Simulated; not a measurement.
# The (100) face of fcc Pt (8-atom slab): surface electronic structure, part 3 of 3

Aim: the bands that angle-resolved photoemission would see on the (100) face of fcc Pt (8-atom slab), and the vacuum level. Spin–orbit coupling is left out of the bands unless a step names it.

DFT, PBEsol, plane-wave PAW, default files, scalar-relativistic.

So far, work function, upper face (eV): step 2 (relaxation) 5.80.

### Step 3. Bands by layer (continued)

Shapes are the site's partial DOS without matrix elements, which overweights lines from ligand s bands. Table of intensity, Pt L-beta5 by emission energy less the core level's binding energy, zero at the Fermi level; read off at these points:

emission energy less the core level's binding energy (eV), intensity, Pt L-beta5 (% of the unpolarised maximum) and a bar from the least value:
```
   -11.50       15.8 
   -11.00       18.0 #
   -10.50       20.6 ##
   -10.00       23.7 ###
    -9.50       27.5 ####
    -9.00       32.1 ######
    -8.50       37.6 ########
    -8.00       43.9 ##########
    -7.50       51.2 #############
    -7.00       59.0 ###############
    -6.50       67.0 ##################
    -6.00       74.8 #####################
    -5.50       82.1 ########################
    -5.00       88.4 ##########################
    -4.50       93.5 ############################
    -4.00       97.3 #############################
    -3.50       99.5 ##############################
    -3.08      100.0 ##############################
    -3.00      100.0 ##############################
    -2.50       98.8 ##############################
    -2.00       95.9 #############################
    -1.50       91.3 ###########################
    -1.00       85.1 #########################
    -0.50       77.5 ######################
     0.00       68.9 ###################
     0.50       60.0 ################
     1.00       51.4 #############
```

Sums over each group's atoms; left-over states aren't shared out by site. Site centres, by row:

| group | element | shell | occupied states | centre of occupied part (eV) | centre up to the window's top (eV) |
| --- | --- | --- | --- | --- | --- |
| layer 1 | Pt | 6s | 0.9719 | -4.393 | -3.408 |
| layer 1 | Pt | 5d | 8.921 | -2.65 | -2.408 |
| layer 2 | Pt | 6s | 0.9175 | -6.258 | -5.311 |
| layer 2 | Pt | 5d | 8.861 | -3.507 | -3.185 |
| layer 3 | Pt | 6s | 0.9381 | -6.123 | -5.374 |
| layer 3 | Pt | 5d | 8.868 | -3.482 | -3.17 |
| middle | Pt | 6s | 1.877 | -6.066 | -5.299 |
| middle | Pt | 5d | 17.76 | -3.42 | -3.118 |
| other layers | Pt | 6s | 2.827 | -5.572 | -4.641 |
| other layers | Pt | 5d | 26.65 | -3.212 | -2.921 |

Window up to 1.5 eV. Shell moments, by row:

| element | shell | occupied states an atom | centre of occupied part (eV) | rms width of occupied part (eV) | centre up to the window's top (eV) | rms width up to the window's top (eV) |
| --- | --- | --- | --- | --- | --- | --- |
| Pt | 6s | 0.9414 | -5.695 | 2.511 | -4.8 | 3.248 |
| Pt | 6p* | 0.1742 | -3.244 | 1.883 | -2.298 | 2.427 |
| Pt | 5d | 8.882 | -3.264 | 1.975 | -2.97 | 2.141 |

Shapes are the site's partial DOS without matrix elements, which overweights lines from ligand s bands. Emission peaks, by row:

| line | energy (eV) | height (%) |
| --- | --- | --- |
| Pt L-beta5 | -3.1 | 100 |

Recipe: projected DOS times atomic cross section and asymmetry factor (linear light, 0° from the polarisation), occupied states only, Fermi edge at 77 K, a Lorentzian width of 0.2 eV growing by 0.03 eV per eV of binding energy, and a resolution of 0.35 eV. Each atom is damped by exp[−depth/(λ cos θ)], θ = 0° from the normal, λ from the universal curve. Curves are cut 10 eV under the photon energy, above any shell that the free atom's threshold puts out of reach, or at the lower edge of the window: 11.2 eV at 21.2 eV, 12 eV at 100 eV, 12 eV at 150 eV, 12 eV at 1486.7 eV and 12 eV at 5950 eV. A star in tables and legends marks shells that hold the states left over by the projection (1.5 % of the filled ones), a stand-in for orbitals that the files don't project on. Matrix elements of the solid and inelastic losses aren't modelled, nor non-dipole terms, which matter above 3 keV.

How the area divides among the shells (%):

| shell | 21.2 eV | 100 eV | 150 eV | 1486.7 eV | 5950 eV |
| --- | --- | --- | --- | --- | --- |
| Pt 6s | 0.3 | 0.5 | 2.4 | 1.6 | 3.8 |
| Pt 5d | 99.4 | 99.5 | 97.5 | 98.4 | 96.0 |

Regions along c: top from 18.8 to 25.6 Å, middle from 12.0 to 17.7 Å.

States with weight above 0.08 nearest the zero at (½,0) of the zone, within the window kept, -8.0 to 1.8 eV (levels that the program groups as degenerate share a row):

| E (eV) | weight, total | weight, top | weight, middle |
| --- | --- | --- | --- |
| -1.73 | 2.00 | 0.28 | 1.05 |
| -1.19 | 2.00 | 0.64 | 0.55 |
| -1.05 | 2.00 | 0.61 | 0.57 |
| -0.42 | 2.00 | 0.72 | 0.40 |
| -0.07 | 2.00 | 0.41 | 0.84 |
| 0.02 | 2.00 | 0.47 | 0.79 |
| 0.43 | 2.00 | 1.00 | 0.00 |
| 0.44 | 2.00 | 0.00 | 0.81 |
| 0.50 | 2.00 | 0.00 | 2.00 |
| 1.00 | 2.00 | 1.00 | 0.00 |

States with weight above 0.08 nearest the zero at Γ of the zone, within the window kept, -8.0 to 1.8 eV (levels that the program groups as degenerate share a row):

| E (eV) | weight, total | weight, top | weight, middle |
| --- | --- | --- | --- |
| -1.22 | 1.00 | 0.28 | 0.42 |
| -0.89 | 1.00 | 0.23 | 0.38 |
| -0.62 | 2.00 | 0.57 | 0.78 |
| -0.54 | 1.00 | 0.14 | 0.40 |
| -0.31 | 1.00 | 0.25 | 0.44 |
| -0.20 | 1.00 | 0.13 | 0.64 |
| 0.04 | 2.00 | 0.77 | 0.27 |
| 0.07 | 1.00 | 0.45 | 0.04 |
| 0.10 | 1.00 | 0.38 | 0.16 |
| 0.40 | 2.00 | 0.41 | 0.90 |

States with weight above 0.08 nearest the zero at (0,½) of the zone, within the window kept, -8.0 to 1.8 eV (levels that the program groups as degenerate share a row):

| E (eV) | weight, total | weight, top | weight, middle |
| --- | --- | --- | --- |
| -2.46 | 2.00 | 0.57 | 0.57 |
| -1.92 | 2.00 | 0.52 | 0.80 |
| -1.40 | 2.00 | 0.31 | 0.93 |
| -0.74 | 2.00 | 0.54 | 0.79 |
| -0.56 | 2.00 | 0.57 | 0.60 |
| -0.21 | 2.00 | 0.71 | 0.40 |
| 0.04 | 2.00 | 0.52 | 0.69 |
| 0.44 | 2.00 | 0.49 | 0.65 |
| 1.34 | 2.00 | 0.49 | 0.95 |
| 1.72 | 2.00 | 0.69 | 0.28 |

States with weight above 0.08 nearest the zero at (½,½) of the zone, within the window kept, -8.0 to 1.8 eV (levels that the program groups as degenerate share a row):

| E (eV) | weight, total | weight, top | weight, middle |
| --- | --- | --- | --- |
| -2.46 | 2.00 | 0.57 | 0.57 |
| -1.92 | 2.00 | 0.52 | 0.80 |
| -1.40 | 2.00 | 0.31 | 0.93 |
| -0.74 | 2.00 | 0.54 | 0.79 |
| -0.56 | 2.00 | 0.57 | 0.60 |
| -0.21 | 2.00 | 0.71 | 0.40 |
| 0.04 | 2.00 | 0.52 | 0.69 |
| 0.44 | 2.00 | 0.49 | 0.65 |
| 1.34 | 2.00 | 0.49 | 0.95 |
| 1.72 | 2.00 | 0.69 | 0.28 |

The largest force component on a free atom is 0.021 eV/Å, so the atoms are at rest for these settings too. At the Fermi level the DOS is 15.84 states/eV a cell, and on the broadened curves Pt 5d holds 95 % of the total there.

### Step 4. Summary of results

```
work function                                                                 : 5.79 eV
Pt 5d centre of the filled part above −10 eV, from the plotted curve, middle  : -3.44 eV
Pt 5d centre of the filled part above −10 eV, from the plotted curve, layer 1 : -2.66 eV
Pt 5d centre of the filled part above −10 eV, from the plotted curve, layer 3 : -3.50 eV
```

The Fermi level of the (100) face of fcc Pt (8-atom slab) lies 5.79 eV below the vacuum. Only the strongest levels a point were stored, too few to count surface states. At 21.2 eV the valence spectrum has its highest listed peaks within 10.8 eV at 0.4 eV (Pt 5d), 1.1 eV (Pt 5d), 2.0 eV (Pt 5d), 3.5 eV (Pt 5d) and 5.6 eV (Pt 5d). At 1486.7 eV the valence spectrum has its highest listed peaks within 11.6 eV at 0.4 eV (Pt 5d), 1.1 eV (Pt 5d), 2.0 eV (Pt 5d), 3.5 eV (Pt 5d) and 5.7 eV (Pt 5d). The shell named is the one with most of the intensity, cross sections included, not always the one with most states there. Small or evenly spaced maxima in the DOS and spectra can be ripples of the k-mesh or the slab's few quantum-well levels. Spin–orbit coupling is left out, which matters for the heavy atoms here. The slab's own atoms span 13.6 Å, so bulk bands appear as a few quantum-well levels, and states of the two faces can mix.

Run times and hardware (PBEsol, Pt, 8 atoms, cutoff 420 eV), all on 4 threads of Intel Xeon Platinum 8375C at 2.90GHz (Ice Lake), shared host:

| run | k-mesh | wall time |
| --- | --- | --- |
| relaxation of atoms | 16×16×1 | 36 s |
| SCF, states at listed k-points, fields at the nuclei and DOS | 18×18×1 | 26 s |

[Logs are printed without paths, hosts, clocks, repeated set-up lines and the standing remarks that a program may print on its own settings, such as how far it seeks lower states.]

[Hosts, paths, dates, database ids (printed as entryN), source tags and the programs' standing remarks are cut or masked in the printed files.]

[Maps of the electrostatic potential energy from the program leave out the sawtooth potential of an applied field or a dipole correction, so their vacuum need not be flat; work functions include it.]
